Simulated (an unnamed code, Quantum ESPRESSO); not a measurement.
**MgS (F-43m): faulty phonon inputs**

Aim: a sound run on MgS (F-43m), then inputs with one fault each.

Program: Quantum ESPRESSO 7.5. Level of theory: DFT PBEsol, scalar-relativistic, plane waves, PseudoDojo norm-conserving pseudopotentials. Results are calculated unless marked as measured.

## 1. Starting point

Symmetry: F-43m, No. 216, cubic system. The conventional cell has a = 5.652 Å, b = 5.652 Å, c = 5.652 Å, α = 90.00°, β = 90.00°, γ = 90.00°. Nearest to Mg lie 4 S at 2.45 Å. Nearest to S lie 4 Mg at 2.45 Å. Farther neighbours and most contacts between anions are not listed.

As a file:

```cif
data_structure
_symmetry_space_group_name_H-M 'F-43m'
_symmetry_Int_Tables_number 216
_cell_length_a 5.6524
_cell_length_b 5.6524
_cell_length_c 5.6524
_cell_angle_alpha 90.000
_cell_angle_beta 90.000
_cell_angle_gamma 90.000
_cell_volume 180.59
loop_
_atom_site_label
_atom_site_type_symbol
_atom_site_symmetry_multiplicity
_atom_site_Wyckoff_symbol
_atom_site_fract_x
_atom_site_fract_y
_atom_site_fract_z
_atom_site_occupancy
Mg1 Mg 4 a 0.00000 0.00000 0.00000 1
S1 S 4 c 0.75000 0.25000 0.75000 1
```

## 2. Self-consistent run for the response

Perturbation theory inherits every error of the wavefunctions, so the threshold is set near the limit of the arithmetic. With a gap, occupations are fixed, which also allows the response to an electric field.

scf.in reads:

```
&control
   calculation = 'scf'
   prefix = 'x'
   outdir = './tmp'
   pseudo_dir = './pseudo'
   tprnfor = .true.
   tstress = .true.
/
&system
   ibrav = 2
   celldm(1) = 10.68142253
   nat = 2
   ntyp = 2
   ecutwfc = 84.0
   occupations = 'fixed'
   nbnd = 10
/
&electrons
   conv_thr = 1.0d-12
   mixing_beta = 0.7
   electron_maxstep = 100
/
ATOMIC_SPECIES
 Mg     24.3050  Mg.upf
 S      32.0600  S.upf
ATOMIC_POSITIONS crystal
 Mg     0.000000000   0.000000000   0.000000000
 S      0.750000000   0.750000000   0.750000000
K_POINTS automatic
 8 8 8 0 0 0
```

The run is started by

```sh
$ OMP_NUM_THREADS=1 mpirun -n 4 pw.x -nk 4 -in scf.in > scf.out
```

What it wrote:

```text
[banners, grids, parts of the stress and lines that vanish by symmetry left out]
Program PWSCF v.7.5
     bravais-lattice index     =            2
     lattice parameter (alat)  =      10.6814  a.u.
[...]
kinetic-energy cutoff     =      84.0000  Ry
     charge density cutoff     =     336.0000  Ry
     scf convergence threshold =      1.0E-12
[...]
Exchange-correlation= PBESOL
                           (   1   4  10   8   0   0   0)
[...]
24 Sym. Ops. (no inversion) found
[...]
number of k points=    29
[...]
End of self-consistent calculation
[...]
highest occupied, lowest unoccupied level (ev):     3.0933    6.4051
!    total energy              =    -140.85133851 Ry
[...]
convergence has been achieved in  11 iterations
[...]
atom    1 type  1   force =     0.00000000    0.00000000   -0.00000000
     atom    2 type  2   force =    -0.00000000   -0.00000000   -0.00000000
     Total force =     0.000000     Total SCF correction =     0.000000
[...]
total   stress  (Ry/bohr**3)                   (kbar)     P=       -0.06
[...]
XML data file, charge density, pseudopotentials, collected wavefunctions

   JOB DONE.
```

Elapsed: 6.7 s, on 4 MPI ranks of Arm Neoverse V2, shared host.

This step gave:

```yaml
volume_per_atom: 22.57 Å³
pressure: -0.006000 GPa
gap_on_the_k_mesh: 3.312 eV
```

The cell stands at -0.0060 GPa, close enough for phonons.

## 3. Linear response at Γ

At q = 0 one unit cell holds all displacements; symmetry groups them into irreducible representations that are solved one by one. The response to a field gives ε∞ and the Born charges, which polar modes need.

ph.in reads:

```
phonons
&inputph
   prefix = 'x'
   outdir = './tmp'
   fildyn = 'g.dyn'
   tr2_ph = 1.0d-18
   epsil = .true.
/
0.000000000 0.000000000 0.000000000
```

The run is started by

```sh
$ OMP_NUM_THREADS=1 mpirun -n 4 ph.x -nk 4 -in ph.in > ph.out
```

What it wrote:

```text
[banners, grids, parts of the stress and lines that vanish by symmetry left out]
[banner, memory and clock lines left out]
Program PHONON v.7.5

     ./tmp/x.save/

     IMPORTANT: XC functional enforced from input :
     Exchange-correlation= PBESOL
                           (   1   4  10   8   0   0   0)
     Any further DFT definition will be discarded
     Please, verify this is what you really want

     G-vector sticks info

     Reading collected, re-writing distributed wavefunctions in ./tmp/

     Number and degeneracy of irreps per q-point
       N         xq(1)         xq(2)         xq(3)   N irreps
       1   0.000000000   0.000000000   0.000000000       2
        3   3

     Calculation of q =    0.0000000   0.0000000   0.0000000

     phonons

     bravais-lattice index     =            2
     lattice parameter (alat)  =      10.6814  a.u.
     unit-cell volume          =     304.6683 (a.u.)^3
     number of atoms/cell      =            2
     number of atomic types    =            2
     kinetic-energy cut-off    =      84.0000  Ry
     charge density cut-off    =     336.0000  Ry
     convergence threshold     =      1.0E-18
     beta                      =       0.7000
     number of iterations used =            4
     Exchange-correlation= PBESOL
                           (   1   4  10   8   0   0   0)

     celldm(1)=   10.68142  celldm(2)=    0.00000  celldm(3)=    0.00000
     celldm(4)=    0.00000  celldm(5)=    0.00000  celldm(6)=    0.00000

     crystal axes: (cart. coord. in units of alat)
               a(1) = ( -0.5000  0.0000  0.5000 )
               a(2) = (  0.0000  0.5000  0.5000 )
               a(3) = ( -0.5000  0.5000  0.0000 )

     reciprocal axes: (cart. coord. in units 2 pi/alat)
               b(1) = ( -1.0000 -1.0000  1.0000 )
               b(2) = (  1.0000  1.0000  1.0000 )
               b(3) = ( -1.0000  1.0000 -1.0000 )

     Atoms inside the unit cell:

     Cartesian axes

     site n.  atom      mass           positions (alat units)
        1  Mg     24.3050   tau(    1) = (    0.00000    0.00000    0.00000  )
        2  S      32.0600   tau(    2) = (   -0.75000    0.75000    0.75000  )

     Computing dynamical matrix for
                    q = (   0.0000000   0.0000000   0.0000000 )

     25 Sym.Ops. (with q -> -q+G )

     G cutoff =  971.0414  (  31775 G-vectors)     FFT grid: ( 45, 45, 45)
     number of k points=    29
                       cart. coord. in units 2pi/alat
        k(    1) = (   0.0000000   0.0000000   0.0000000), wk =   0.0039062
        k(    2) = (  -0.1250000   0.1250000  -0.1250000), wk =   0.0312500
        k(    3) = (  -0.2500000   0.2500000  -0.2500000), wk =   0.0312500
        [... further k-points left out ...]

     PseudoPot. # 1 for Mg read from file:
     ./pseudo/Mg.upf
     Pseudo is Norm-conserving, Zval = 10.0
     Using radial grid of 1510 points,  4 beta functions with:
                l(1) =   0
                l(2) =   0
                l(3) =   1
                l(4) =   1

     PseudoPot. # 2 for S  read from file:
     ./pseudo/S.upf
     Pseudo is Norm-conserving + core correction, Zval =  6.0
     Using radial grid of 1146 points,  6 beta functions with:
                l(1) =   0
                l(2) =   0
                l(3) =   1
                l(4) =   1
                l(5) =   2
                l(6) =   2

     Mode symmetry, T_d (-43m)  point group:

     Electric field:
     Dielectric constant
     Born effective charges as d Force / d E

     Atomic displacements:
     There are    2 irreducible representations

     Representation     1      3 modes -  To be done

     Representation     2      3 modes -  To be done

     Alpha used in Ewald sum =   2.8000

     Electric Fields Calculation

      thresh= 1.000E-02 alpha_mix =  0.700 |ddv_scf|^2 =  8.492E-08

      thresh= 2.914E-05 alpha_mix =  0.700 |ddv_scf|^2 =  1.241E-08

      thresh= 1.114E-05 alpha_mix =  0.700 |ddv_scf|^2 =  2.028E-10

      thresh= 1.424E-06 alpha_mix =  0.700 |ddv_scf|^2 =  1.589E-12

      thresh= 1.261E-07 alpha_mix =  0.700 |ddv_scf|^2 =  3.994E-15

      thresh= 6.320E-09 alpha_mix =  0.700 |ddv_scf|^2 =  1.393E-16

      thresh= 1.180E-09 alpha_mix =  0.700 |ddv_scf|^2 =  6.661E-19

     End of electric fields calculation

          Dielectric constant in cartesian axis

          (       4.163082948       0.000000000      -0.000000000 )
          (       0.000000000       4.163082948      -0.000000000 )
          (       0.000000000       0.000000000       4.163082948 )

          Effective charges (d Force / dE) in cartesian axis without acoustic sum rule applied (asr)

           atom    1  Mg    Mean Z*:        1.89115
      Ex  (        1.89115       -0.00000        0.00000 )
      Ey  (       -0.00000        1.89115       -0.00000 )
      Ez  (        0.00000       -0.00000        1.89115 )
           atom    2  S     Mean Z*:       -1.89328
      Ex  (       -1.89328        0.00000        0.00000 )
      Ey  (        0.00000       -1.89328        0.00000 )
      Ez  (        0.00000        0.00000       -1.89328 )

          Effective charges Sum: Mean:       -0.00212
             -0.00212        0.00000        0.00000
              0.00000       -0.00212       -0.00000
              0.00000       -0.00000       -0.00212

          Effective charges (d Force / dE) in cartesian axis with asr applied:
           atom    1  Mg    Mean Z*:        1.89221
      E*x (        1.89221       -0.00000       -0.00000 )
      E*y (       -0.00000        1.89221       -0.00000 )
      E*z (       -0.00000       -0.00000        1.89221 )
           atom    2  S     Mean Z*:       -1.89221
      E*x (       -1.89221        0.00000        0.00000 )
      E*y (        0.00000       -1.89221        0.00000 )
      E*z (        0.00000        0.00000       -1.89221 )

     Representation #   1 modes #   1   2   3

     Self-consistent Calculation

      thresh= 1.000E-02 alpha_mix =  0.700 |ddv_scf|^2 =  1.231E-07

      thresh= 3.508E-05 alpha_mix =  0.700 |ddv_scf|^2 =  1.514E-08

      thresh= 1.231E-05 alpha_mix =  0.700 |ddv_scf|^2 =  1.333E-10

      thresh= 1.155E-06 alpha_mix =  0.700 |ddv_scf|^2 =  4.755E-13

      thresh= 6.896E-08 alpha_mix =  0.700 |ddv_scf|^2 =  6.267E-15

      thresh= 7.916E-09 alpha_mix =  0.700 |ddv_scf|^2 =  5.320E-17

      thresh= 7.294E-10 alpha_mix =  0.700 |ddv_scf|^2 =  3.204E-19

     End of self-consistent calculation

     Convergence has been achieved

     Representation #   2 modes #   4   5   6

     Self-consistent Calculation

      thresh= 1.000E-02 alpha_mix =  0.700 |ddv_scf|^2 =  1.263E-06

      thresh= 1.124E-04 alpha_mix =  0.700 |ddv_scf|^2 =  1.119E-08

      thresh= 1.058E-05 alpha_mix =  0.700 |ddv_scf|^2 =  1.388E-09

      thresh= 3.725E-06 alpha_mix =  0.700 |ddv_scf|^2 =  4.724E-11

      thresh= 6.873E-07 alpha_mix =  0.700 |ddv_scf|^2 =  1.005E-12

      thresh= 1.002E-07 alpha_mix =  0.700 |ddv_scf|^2 =  2.626E-15

      thresh= 5.124E-09 alpha_mix =  0.700 |ddv_scf|^2 =  1.473E-16

      thresh= 1.214E-09 alpha_mix =  0.700 |ddv_scf|^2 =  1.232E-18

      thresh= 1.110E-10 alpha_mix =  0.700 |ddv_scf|^2 =  6.206E-21

     End of self-consistent calculation

     Convergence has been achieved

     Number of q in the star =    1
     List of q in the star:
          1   0.000000000   0.000000000   0.000000000

          Dielectric constant in cartesian axis

          (       4.163082948       0.000000000      -0.000000000 )
          (       0.000000000       4.163082948      -0.000000000 )
          (       0.000000000       0.000000000       4.163082948 )

          Effective charges (d Force / dE) in cartesian axis without acoustic sum rule applied (asr)

           atom    1  Mg    Mean Z*:        1.89115
      Ex  (        1.89115       -0.00000        0.00000 )
      Ey  (       -0.00000        1.89115       -0.00000 )
      Ez  (        0.00000       -0.00000        1.89115 )
           atom    2  S     Mean Z*:       -1.89328
      Ex  (       -1.89328        0.00000        0.00000 )
      Ey  (        0.00000       -1.89328        0.00000 )
      Ez  (        0.00000        0.00000       -1.89328 )

          Effective charges Sum: Mean:       -0.00212
             -0.00212        0.00000        0.00000
              0.00000       -0.00212       -0.00000
              0.00000       -0.00000       -0.00212

          Effective charges (d Force / dE) in cartesian axis with asr applied:
           atom    1  Mg    Mean Z*:        1.89221
      E*x (        1.89221       -0.00000       -0.00000 )
      E*y (       -0.00000        1.89221       -0.00000 )
      E*z (       -0.00000       -0.00000        1.89221 )
           atom    2  S     Mean Z*:       -1.89221
      E*x (       -1.89221        0.00000        0.00000 )
      E*y (        0.00000       -1.89221        0.00000 )
      E*z (        0.00000        0.00000       -1.89221 )

     Diagonalizing the dynamical matrix

     q = (    0.000000000   0.000000000   0.000000000 )

 **************************************************************************
     freq (    1) =       0.634580 [THz] =      21.167304 [cm-1]
     freq (    2) =       0.634580 [THz] =      21.167304 [cm-1]
     freq (    3) =       0.634580 [THz] =      21.167304 [cm-1]
     freq (    4) =       9.992225 [THz] =     333.304754 [cm-1]
     freq (    5) =       9.992225 [THz] =     333.304754 [cm-1]
     freq (    6) =       9.992225 [THz] =     333.304754 [cm-1]
 **************************************************************************

     Mode symmetry, T_d (-43m)  point group:

     freq (   1-   3) =         21.2  [cm-1]   --> T_2  G_15 P_4   I+R
     freq (   4-   6) =        333.3  [cm-1]   --> T_2  G_15 P_4   I+R
```

Wall time 1.9 min (4 MPI ranks); 7.6 min of CPU time.

Numbers from this step:

- miss of the charge sum rule: 0.002130 e
- largest acoustic frequency at the zone centre before the sum rule: 21.17 cm⁻¹
- highest optical zone-centre mode (no LO-TO term): 333.3 cm⁻¹
- lowest optical zone-centre mode: 333.3 cm⁻¹
- mean high-frequency dielectric constant: 4.163
- largest Born charge in size (third of the trace): 1.893 e

Optical modes; normalised displacements of the dynamical-matrix file. The modes at Γ (shares of kinetic energy by element, %):

| mode | frequency (cm⁻¹) | symmetry | Mg % | S % |
| --- | --- | --- | --- | --- |
| 1 | 333.3 | T2 | 57 | 43 |
| 2 | 333.3 | T2 | 57 | 43 |
| 3 | 333.3 | T2 | 57 | 43 |

Displacements in mode 2 (333.3 cm⁻¹), the largest set to 1:
```
Mg1  0.00  0.00 -1.00
S2   0.00  0.00  0.75
```

Born charge (rows field, columns displacement), before the sum rule (e), principal values of the symmetric part by kind of site:

| atom | atoms with these values | low | middle | high | mean |
| --- | --- | --- | --- | --- | --- |
| Mg1 | 1 | 1.89 | 1.89 | 1.89 | 1.89 |
| S2 | 1 | -1.89 | -1.89 | -1.89 | -1.89 |

In full for S2:

```
-1.89  0.00  0.00
 0.00 -1.89  0.00
 0.00  0.00 -1.89
```

High-frequency dielectric tensor:

```
4.16 0.00 0.00
0.00 4.16 0.00
0.00 0.00 4.16
```

The acoustic modes at Γ come out as far as 21.2 cm⁻¹ from zero, where they should vanish, a sizeable error of basis and grid or of the response kernel of this functional; the Born charges miss their sum rule by 0.0021 e, which is good.

## 4. Ground state: a ground state far from converged

A fault is put into the input on purpose.

Changes to scf.in since step 2:

```diff
@@ -18,5 +18,5 @@
 &electrons
-   conv_thr = 1.0d-12
+   conv_thr = 0.001
    mixing_beta = 0.7
-   electron_maxstep = 100
+   electron_maxstep = 60
 /
```

The run is started by

```sh
$ OMP_NUM_THREADS=1 mpirun -n 4 pw.x -nk 4 -in scf.in > scf.out
```

What it wrote:

```text
[banners, grids, parts of the stress and lines that vanish by symmetry left out]
[banner, memory and clock lines left out]
Program PWSCF v.7.5

[...]
kinetic-energy cutoff     =      84.0000  Ry
     charge density cutoff     =     336.0000  Ry
     scf convergence threshold =      1.0E-03
[...]
Exchange-correlation= PBESOL
                           (   1   4  10   8   0   0   0)
[...]
24 Sym. Ops. (no inversion) found
[...]
number of k points=    29
[...]
End of self-consistent calculation
[...]
highest occupied, lowest unoccupied level (ev):     3.0531    6.3536
!    total energy              =    -140.85130208 Ry
[...]
convergence has been achieved in   3 iterations
[...]
atom    1 type  1   force =     0.00000000    0.00000000    0.00000000
     atom    2 type  2   force =     0.00000000    0.00000000    0.00000000
     Total force =     0.000000     Total SCF correction =     0.000000
[...]
total   stress  (Ry/bohr**3)                   (kbar)     P=        3.04
[...]
XML data file, charge density, pseudopotentials, collected wavefunctions
```

Run time: 3.2 s. Hardware: 4 MPI ranks.

The run ended normally, but on settings that are not sound.

The fault: a ground state far from converged; the pressure is 0.304 GPa against -0.006000 GPa in the sound run.

Errors of the wavefunctions pass into the response; the ground state has to be converged as tightly as in the sound run.

## 5. What came out

```
A ground state far from converged (pw.x) : ran to the end; the pressure is 0.304 GPa against -0.006000 GPa in the sound run
```

In words: It runs on without an error for a ground state far from converged; there the results, not the exit status, have to be read.

[Host names and launcher messages were left out of these logs when they were recorded.]

[Logs are printed without paths, hosts, clocks, repeated set-up lines and the standing remarks that a program may print on its own settings, such as how far it seeks lower states.]

[Hosts, paths, dates, database ids (printed as entryN), source tags and the programs' standing remarks are cut or masked in the printed files.]
